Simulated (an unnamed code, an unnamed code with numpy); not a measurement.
# CdS (Greenockite): photoexcited carriers and the lattice

What does a dense electron–hole plasma do to the lattice of CdS (Greenockite)?

Calculated with the unnamed code; DFT PBE, scalar-relativistic, plane waves, PAW.

Most raw output is cut from this account.

The database entry behind the starting cell differs from later determinations by our own check (about 0.35 % long), so it need not match the best structure at ambient conditions.

### Step 1. The structure

It takes space group P6_3mc (No. 186, hexagonal). Conventional cell: a = 4.150 Å, b = 4.150 Å, c = 6.737 Å, α = 90.00°, β = 90.00°, γ = 120.00°. Cd has 4 S at 2.53 to 2.54 Å nearest. Nearest to S lie 4 Cd at 2.53 to 2.54 Å. Farther neighbours and most contacts between anions are not listed.

As a file:

```cif
data_structure
_symmetry_space_group_name_H-M 'P 1'
_symmetry_Int_Tables_number 1
_cell_length_a 4.1500
_cell_length_b 4.1500
_cell_length_c 6.7370
_cell_angle_alpha 90.000
_cell_angle_beta 90.000
_cell_angle_gamma 120.000
_cell_volume 100.48
loop_
_atom_site_label
_atom_site_type_symbol
_atom_site_fract_x
_atom_site_fract_y
_atom_site_fract_z
_atom_site_occupancy
Cd1 Cd 0.33333 0.66667 0.00000 1
Cd2 Cd 0.66667 0.33333 0.50000 1
S3 S 0.33333 0.66667 0.37500 1
S4 S 0.66667 0.33333 0.87500 1
```

### Step 2. The cell as tabulated

The cell keeps its given size, so that the results do not carry the functional's error in volume. The ions relax in it.

The input, input.yaml:

```yaml
crystal:
  lattice:
    - [4.15, 0.0, 0.0]
    - [-2.075, 3.594005, 0.0]
    - [0.0, 0.0, 6.737]
  atoms:
    - { symbol: Cd, position: [0.333333, 0.666667, 0.0] }
    - { symbol: Cd, position: [0.666667, 0.333333, 0.5] }
    - { symbol: S, position: [0.333333, 0.666667, 0.375] }
    - { symbol: S, position: [0.666667, 0.333333, 0.875] }
kpoints:
  mp_grid: { grid: [9, 9, 4] }
hamiltonian:
  xc: pbe
scf:
  occupations: { method: gaussian, width: 0.02 }
output:
  forces: true
  stress: true
  eigenvalues: true
  populations: true
  write_density: true
  write_potential: true
  elf: true
  volumetric_format: npy
relax:
  adjacent_minimum: "off"
  f_tol: 0.001
  max_steps: 60
```

Started as:

```
> dft run input.yaml --threads 4 --pin off --max-ram 8192MiB --backend cpu --events-out ev --progress --plain --runs-dir out
```

Wall time 8.2 s (4 threads of Arm Neoverse V2, shared host); peak memory 0.43 GiB.

Step by step:

```csv
step,energy less that of the first step (eV),largest force component (eV/Å)
1,0.0000,0.0681
2,-0.0008,0.0269
3,-0.0009,0.0006
4,-0.0009,0.0006
```

Forces are held to the 12 operations that the run works with; a distortion that breaks them can't arise in this run.

Numbers from this step:

```yaml
free_energy: -18315.6394 eV
pressure: 2.068 GPa
energy_per_atom: -4578.9098 eV
volume_per_atom: 25.12 Å³
vbm_k: 0, 0, 0
cbm_k: 0, 0, 0
gap_on_the_ground_state_mesh: 1.200 eV
direct_gap_on_the_ground_state_mesh: 1.200 eV
```

Valence density in the ac plane at fractional y = 0.333, with atoms of Cd and S within 0.2 Å of it. It is the smooth field of the valence electrons, not physical close to the nuclei.

Values in e/Å³, 22 rows by 14 columns, each cell a mean:
```
 0  0  0  0  0  0  0  1  1  1  1  1  1  0
 0  0  0  0  0  0  1  1  1  1  1  1  1  0
 0  0  0  0  0  0  1  1  1  0  1  1  1  0
 0  0  0  0  0  0  1  1  1  1  1  1  1  0
 0  0  0  0  0  0  0  1  1  1  1  1  0  0
 0  0  0  0  0  0  0  0  1  1  1  0  0  0
 0  0  0  0  0  0  0  0  0  0  0  0  0  0
 0  0  0  0  0  0  0  0  1  1  1  0  0  0
 0  0  0  0  0  0  0  1  3  4  3  1  0  0
 0  0  0  0  0  0  1  3 10 15 11  5  1  0
 0  0  0  0  0  0  1  4 16 24 18  8  1  0
 0  0  0  0  0  0  1  3 12 19 15  6  1  0
 0  0  0  0  0  0  0  2  5  8  6  3  1  0
 0  0  0  0  0  0  0  0  1  1  1  1  0  0
 0  0  0  0  0  0  0  0  0  0  0  0  0  0
 0  0  0  0  0  0  0  0  0  0  0  0  0  0
 0  0  0  0  0  0  0  0  0  0  0  0  0  0
 0  0  0  0  0  0  0  0  0  0  0  0  0  0
 0  0  0  0  0  0  0  0  0  0  0  0  0  0
 0  0  0  0  0  0  0  0  0  0  0  0  0  0
 0  0  0  0  0  0  0  0  0  0  0  0  0  0
 0  0  0  0  0  0  0  0  1  1  1  0  0  0
```
Columns run along a (4.1 Å), rows up along c (6.7 Å). Atoms in or near the plane, at fractional coordinates: Cd at (0.67, 0.50), S at (0.67, 0.88).

Electrostatic potential energy in the ac plane at fractional y = 0.333, with atoms of Cd and S within 0.2 Å of it. With pseudopotentials it is smooth inside the atoms' cores, unlike the true potential.

Ten even steps from '_' (-28 eV) to '@' (12 eV), each cell a mean:
```
@@%%%%%%@@@@%%++..__..--##@@
@@@@%%@@@@@@##::________**%%
@@@@@@@@@@@@**..__::..__++%%
@@@@@@@@@@@@##::______..**%%
@@@@@@@@@@@@%%**::..::++%%@@
@@@@@@@@@@@@@@%%##**##%%@@@@
@@@@@@@@@@@@@@@@%%%%%%%%@@@@
@@@@@@@@@@@@%%%%******##%%@@
@@@@@@@@@@@@##++------==##%%
@@@@@@@@@@%%**--::....::++%%
@@@@@@@@@@%%++--..____::==##
@@@@@@@@@@%%++--..__..::++##
@@@@@@@@@@%%##==::::::--**%%
@@@@@@@@@@@@%%##++==++**%%@@
@@@@@@@@@@@@@@%%%%##%%%%@@@@
@@@@@@@@@@@@@@@@@@@@@@@@@@@@
@@@@@@@@@@@@@@@@@@@@@@@@@@@@
@@@@@@@@@@@@@@@@@@@@@@@@@@@@
@@@@@@@@@@@@@@@@@@@@@@@@@@@@
@@@@@@@@@@@@@@@@@@@@@@@@@@@@
@@%%%%%%@@@@@@@@@@@@@@@@@@@@
@@%%%%%%%%@@@@%%##****%%@@@@
```
Columns run along a (4.1 Å; values clipped at the 3rd and 97th percentile), rows up along c (6.7 Å). Atoms in or near the plane, at fractional coordinates: Cd at (0.67, 0.50), S at (0.67, 0.88).

ELF in the ac plane at fractional y = 0.333, with atoms of Cd and S within 0.2 Å of it. It is the smooth field of the valence electrons, not physical close to the nuclei.

Values, 22 rows by 14 columns, each cell a mean:
```
0.22 0.15 0.16 0.15 0.19 0.41 0.77 0.85 0.78 0.67 0.75 0.84 0.80 0.57
0.30 0.15 0.13 0.14 0.24 0.54 0.83 0.84 0.52 0.21 0.41 0.76 0.85 0.69
0.37 0.16 0.11 0.13 0.30 0.62 0.83 0.80 0.30 0.03 0.18 0.66 0.84 0.74
0.38 0.15 0.08 0.10 0.30 0.60 0.81 0.81 0.56 0.33 0.48 0.75 0.82 0.72
0.30 0.11 0.05 0.07 0.24 0.51 0.75 0.83 0.84 0.83 0.84 0.84 0.77 0.62
0.18 0.06 0.02 0.04 0.14 0.33 0.57 0.70 0.79 0.82 0.80 0.75 0.61 0.43
0.08 0.03 0.01 0.02 0.07 0.15 0.27 0.35 0.38 0.39 0.39 0.37 0.30 0.20
0.07 0.04 0.03 0.03 0.06 0.10 0.15 0.17 0.20 0.22 0.21 0.18 0.15 0.13
0.10 0.08 0.08 0.08 0.09 0.13 0.18 0.27 0.39 0.43 0.40 0.32 0.20 0.15
0.15 0.18 0.23 0.21 0.15 0.15 0.26 0.41 0.60 0.70 0.63 0.48 0.29 0.17
0.20 0.32 0.42 0.38 0.23 0.16 0.28 0.46 0.72 0.88 0.78 0.56 0.33 0.18
0.30 0.51 0.61 0.57 0.36 0.19 0.24 0.43 0.65 0.78 0.70 0.52 0.28 0.17
0.41 0.61 0.68 0.66 0.48 0.24 0.18 0.32 0.49 0.55 0.51 0.40 0.21 0.18
0.50 0.65 0.69 0.68 0.55 0.32 0.16 0.19 0.30 0.35 0.32 0.24 0.16 0.23
0.49 0.61 0.65 0.64 0.53 0.35 0.17 0.14 0.18 0.21 0.19 0.16 0.15 0.25
0.40 0.51 0.56 0.54 0.43 0.29 0.14 0.10 0.11 0.12 0.11 0.10 0.12 0.21
0.24 0.33 0.38 0.36 0.27 0.17 0.08 0.05 0.04 0.04 0.04 0.04 0.07 0.12
0.11 0.16 0.18 0.17 0.13 0.08 0.04 0.02 0.02 0.02 0.02 0.02 0.03 0.06
0.09 0.11 0.13 0.12 0.09 0.07 0.05 0.06 0.08 0.09 0.09 0.07 0.05 0.06
0.11 0.14 0.15 0.15 0.12 0.10 0.14 0.22 0.32 0.36 0.33 0.27 0.16 0.11
0.14 0.16 0.18 0.17 0.14 0.17 0.35 0.54 0.66 0.68 0.67 0.61 0.40 0.22
0.16 0.16 0.18 0.17 0.16 0.25 0.57 0.75 0.80 0.80 0.80 0.79 0.63 0.36
```
Columns run along a (4.1 Å), rows up along c (6.7 Å). Atoms in or near the plane, at fractional coordinates: Cd at (0.67, 0.50), S at (0.67, 0.88).

### Step 3. Ground state, excited electrons 0 e/cell

A self-consistent run at this geometry gives its density, potential and energy.

The input, input.yaml:

```yaml
crystal:
  lattice:
    - [4.1499997542, 0.0, 0.0]
    - [-2.0749998771, 3.5940052129, 0.0]
    - [0.0, 0.0, 6.737]
  atoms:
    - { symbol: Cd, position: [0.3333333333, 0.6666666667, -0.0010301917] }
    - { symbol: Cd, position: [0.6666666667, 0.3333333333, 0.4989698083] }
    - { symbol: S, position: [0.3333333333, 0.6666666667, 0.3760301917] }
    - { symbol: S, position: [0.6666666667, 0.3333333333, 0.8760301917] }
kpoints:
  mp_grid: { grid: [9, 9, 6] }
hamiltonian:
  xc: pbe
scf:
  occupations: { method: fermi_dirac, width: 0.1 }
  n_extra_bands: 10
output:
  forces: true
  stress: true
  eigenvalues: true
  populations: true
```

Elapsed: 3.4 s, on 4 threads; peak memory 0.44 GiB; 13 s of CPU time.

Numbers from this step:

- free energy: -18315.6396 eV
- energy per atom: -4578.9099 eV

At this level the gap is 1.20 eV on the k-mesh of the self-consistent run, which can miss the band edges.

### Step 4. Phonons, excited electrons 0 e/cell

The force constants come from forces on displaced atoms.

input.yaml, as its differences from that of step 3:

```diff
@@ -18,5 +18,5 @@
 output:
-  forces: true
-  stress: true
   eigenvalues: true
-  populations: true
+phonons:
+  method: fd
+  supercell: [1, 1, 1]
```

Wall time 30 s (4 threads); peak memory 0.69 GiB; 2 min of CPU time.

This step gave:

```yaml
point_group: 6mm
```

### Step 5. Self-consistent run, excited carriers

input.yaml, as its differences from that of step 4:

```diff
@@ -15,8 +15,8 @@
 scf:
-  occupations: { method: fermi_dirac, width: 0.1 }
+  occupations: { method: fermi_dirac, width: 0.1, conduction_electrons: 0.08 }
   n_extra_bands: 10
 output:
+  forces: true
+  stress: true
   eigenvalues: true
-phonons:
-  method: fd
-  supercell: [1, 1, 1]
+  populations: true
```

It took 4.7 s on 4 threads; peak memory 0.43 GiB; 18 s of CPU time.

### Step 6. Phonons, excited electrons 0.08 e/cell

input.yaml, as its differences from that of step 5:

```diff
@@ -18,5 +18,5 @@
 output:
-  forces: true
-  stress: true
   eigenvalues: true
-  populations: true
+phonons:
+  method: fd
+  supercell: [1, 1, 1]
```

Elapsed: 33 s, on 4 threads; peak memory 0.68 GiB; 2.1 min of CPU time.

### Step 7. Self-consistent run, excited carriers

input.yaml, the sections that differ from step 6:

```yaml
scf:
  occupations: { method: fermi_dirac, width: 0.1, conduction_electrons: 0.24 }
  n_extra_bands: 10
output:
  forces: true
  stress: true
  eigenvalues: true
  populations: true
# crystal, kpoints, hamiltonian: as in step 6
# phonons: removed
```

Wall time 4.7 s (4 threads); peak memory 0.43 GiB; 18 s of CPU time.

### Step 8. Phonons, excited electrons 0.24 e/cell

input.yaml, as its differences from that of step 7:

```diff
@@ -18,5 +18,5 @@
 output:
-  forces: true
-  stress: true
   eigenvalues: true
-  populations: true
+phonons:
+  method: fd
+  supercell: [1, 1, 1]
```

Elapsed: 34 s, on 4 threads; peak memory 0.68 GiB.

### Step 9. Self-consistent run, excited carriers

input.yaml, the sections that differ from step 8:

```yaml
scf:
  occupations: { method: fermi_dirac, width: 0.1, conduction_electrons: 0.6 }
  n_extra_bands: 10
output:
  forces: true
  stress: true
  eigenvalues: true
  populations: true
# crystal, kpoints, hamiltonian: as in step 8
# phonons: removed
```

It took 4.7 s on 4 threads; peak memory 0.43 GiB.

### Step 10. Phonons, excited electrons 0.6 e/cell

input.yaml, as its differences from that of step 9:

```diff
@@ -18,5 +18,5 @@
 output:
-  forces: true
-  stress: true
   eigenvalues: true
-  populations: true
+phonons:
+  method: fd
+  supercell: [1, 1, 1]
```

Wall time 35 s (4 threads); peak memory 0.69 GiB.

### Step 11. The series

This step: DFT PBE, scalar-relativistic, plane waves, PAW (unnamed code with numpy post-processing).

At the cell of the ground state; adiabatic phonons, no LO-TO term. Series, by row:

```csv
x electrons a cell held in the conduction bands (e/cell),carriers (cm^-3),pressure change (GPa),gap between the band sets (eV),Fermi level - valence top (eV),largest force component (eV/Å),highest Γ mode (cm⁻¹),lowest optical Γ mode (cm⁻¹),lowest mode off Γ (cm⁻¹)
0,0,0.001,1.2,-,6.00e-4,294.8,39.7,-
0.08,7.96e20,0.359,1.21,-,0.007,289.8,38.3,-
0.24,2.39e21,1.144,1.228,-,0.0117,277.9,34.8,-
0.6,5.97e21,2.852,1.282,-,0.009,241.8,23.5,-
```

The frequency by x electrons a cell held in the conduction bands:

```csv
x electrons a cell held in the conduction bands (e/cell),highest Γ mode (cm⁻¹),lowest optical Γ mode (cm⁻¹)
0.000,295,39.7
0.080,290,38.3
0.240,278,34.8
0.600,242,23.5
```

### Step 12. What came out

```json
{
 "x electrons a cell held in the conduction bands (e/cell), first and last": "0 and 0.6",
 "carriers (cm^-3), first and last": "0 and 5.97e21",
 "pressure change (GPa), first and last": "0.001 and 2.852",
 "gap between the band sets (eV), first and last": "1.200 and 1.282",
 "largest force component (eV/Å), first and last": "6.00e-4 and 0.009",
 "highest Γ mode (cm⁻¹), first and last": "294.8 and 241.8",
 "lowest optical Γ mode (cm⁻¹), first and last": "39.7 and 23.5"
}
```

What this shows: With 0.6 excited electrons a cell the highest zone-centre frequency falls by 18.0 %. The highest zone-centre frequency goes from 295 to 242 cm⁻¹ at the last point. At the last point the carriers raise the mean pressure on the clamped cell by 2.9 GPa. Frequencies are ranked by size, not followed by pattern, so where modes cross a single mode can soften far more than these figures show. In the members of the series only the zone centre was solved for the phonons. The ions stay at their ground-state places. The gap column is the Kohn–Sham value and leaves out the change in screened exchange among the carriers. Electrons and holes keep separate Fermi levels, as after a light pulse and before recombination. Spin–orbit coupling is left out, which can shift and split bands of the heavier elements.

[Launcher and loader lines and one remark on files are left out of these logs.]

[Logs are printed without paths, hosts, clocks, repeated set-up lines and the standing remarks that a program may print on its own settings, such as how far it seeks lower states.]

[Hosts, paths, dates, database ids (printed as entryN), source tags and the programs' standing remarks are cut or masked in the printed files.]
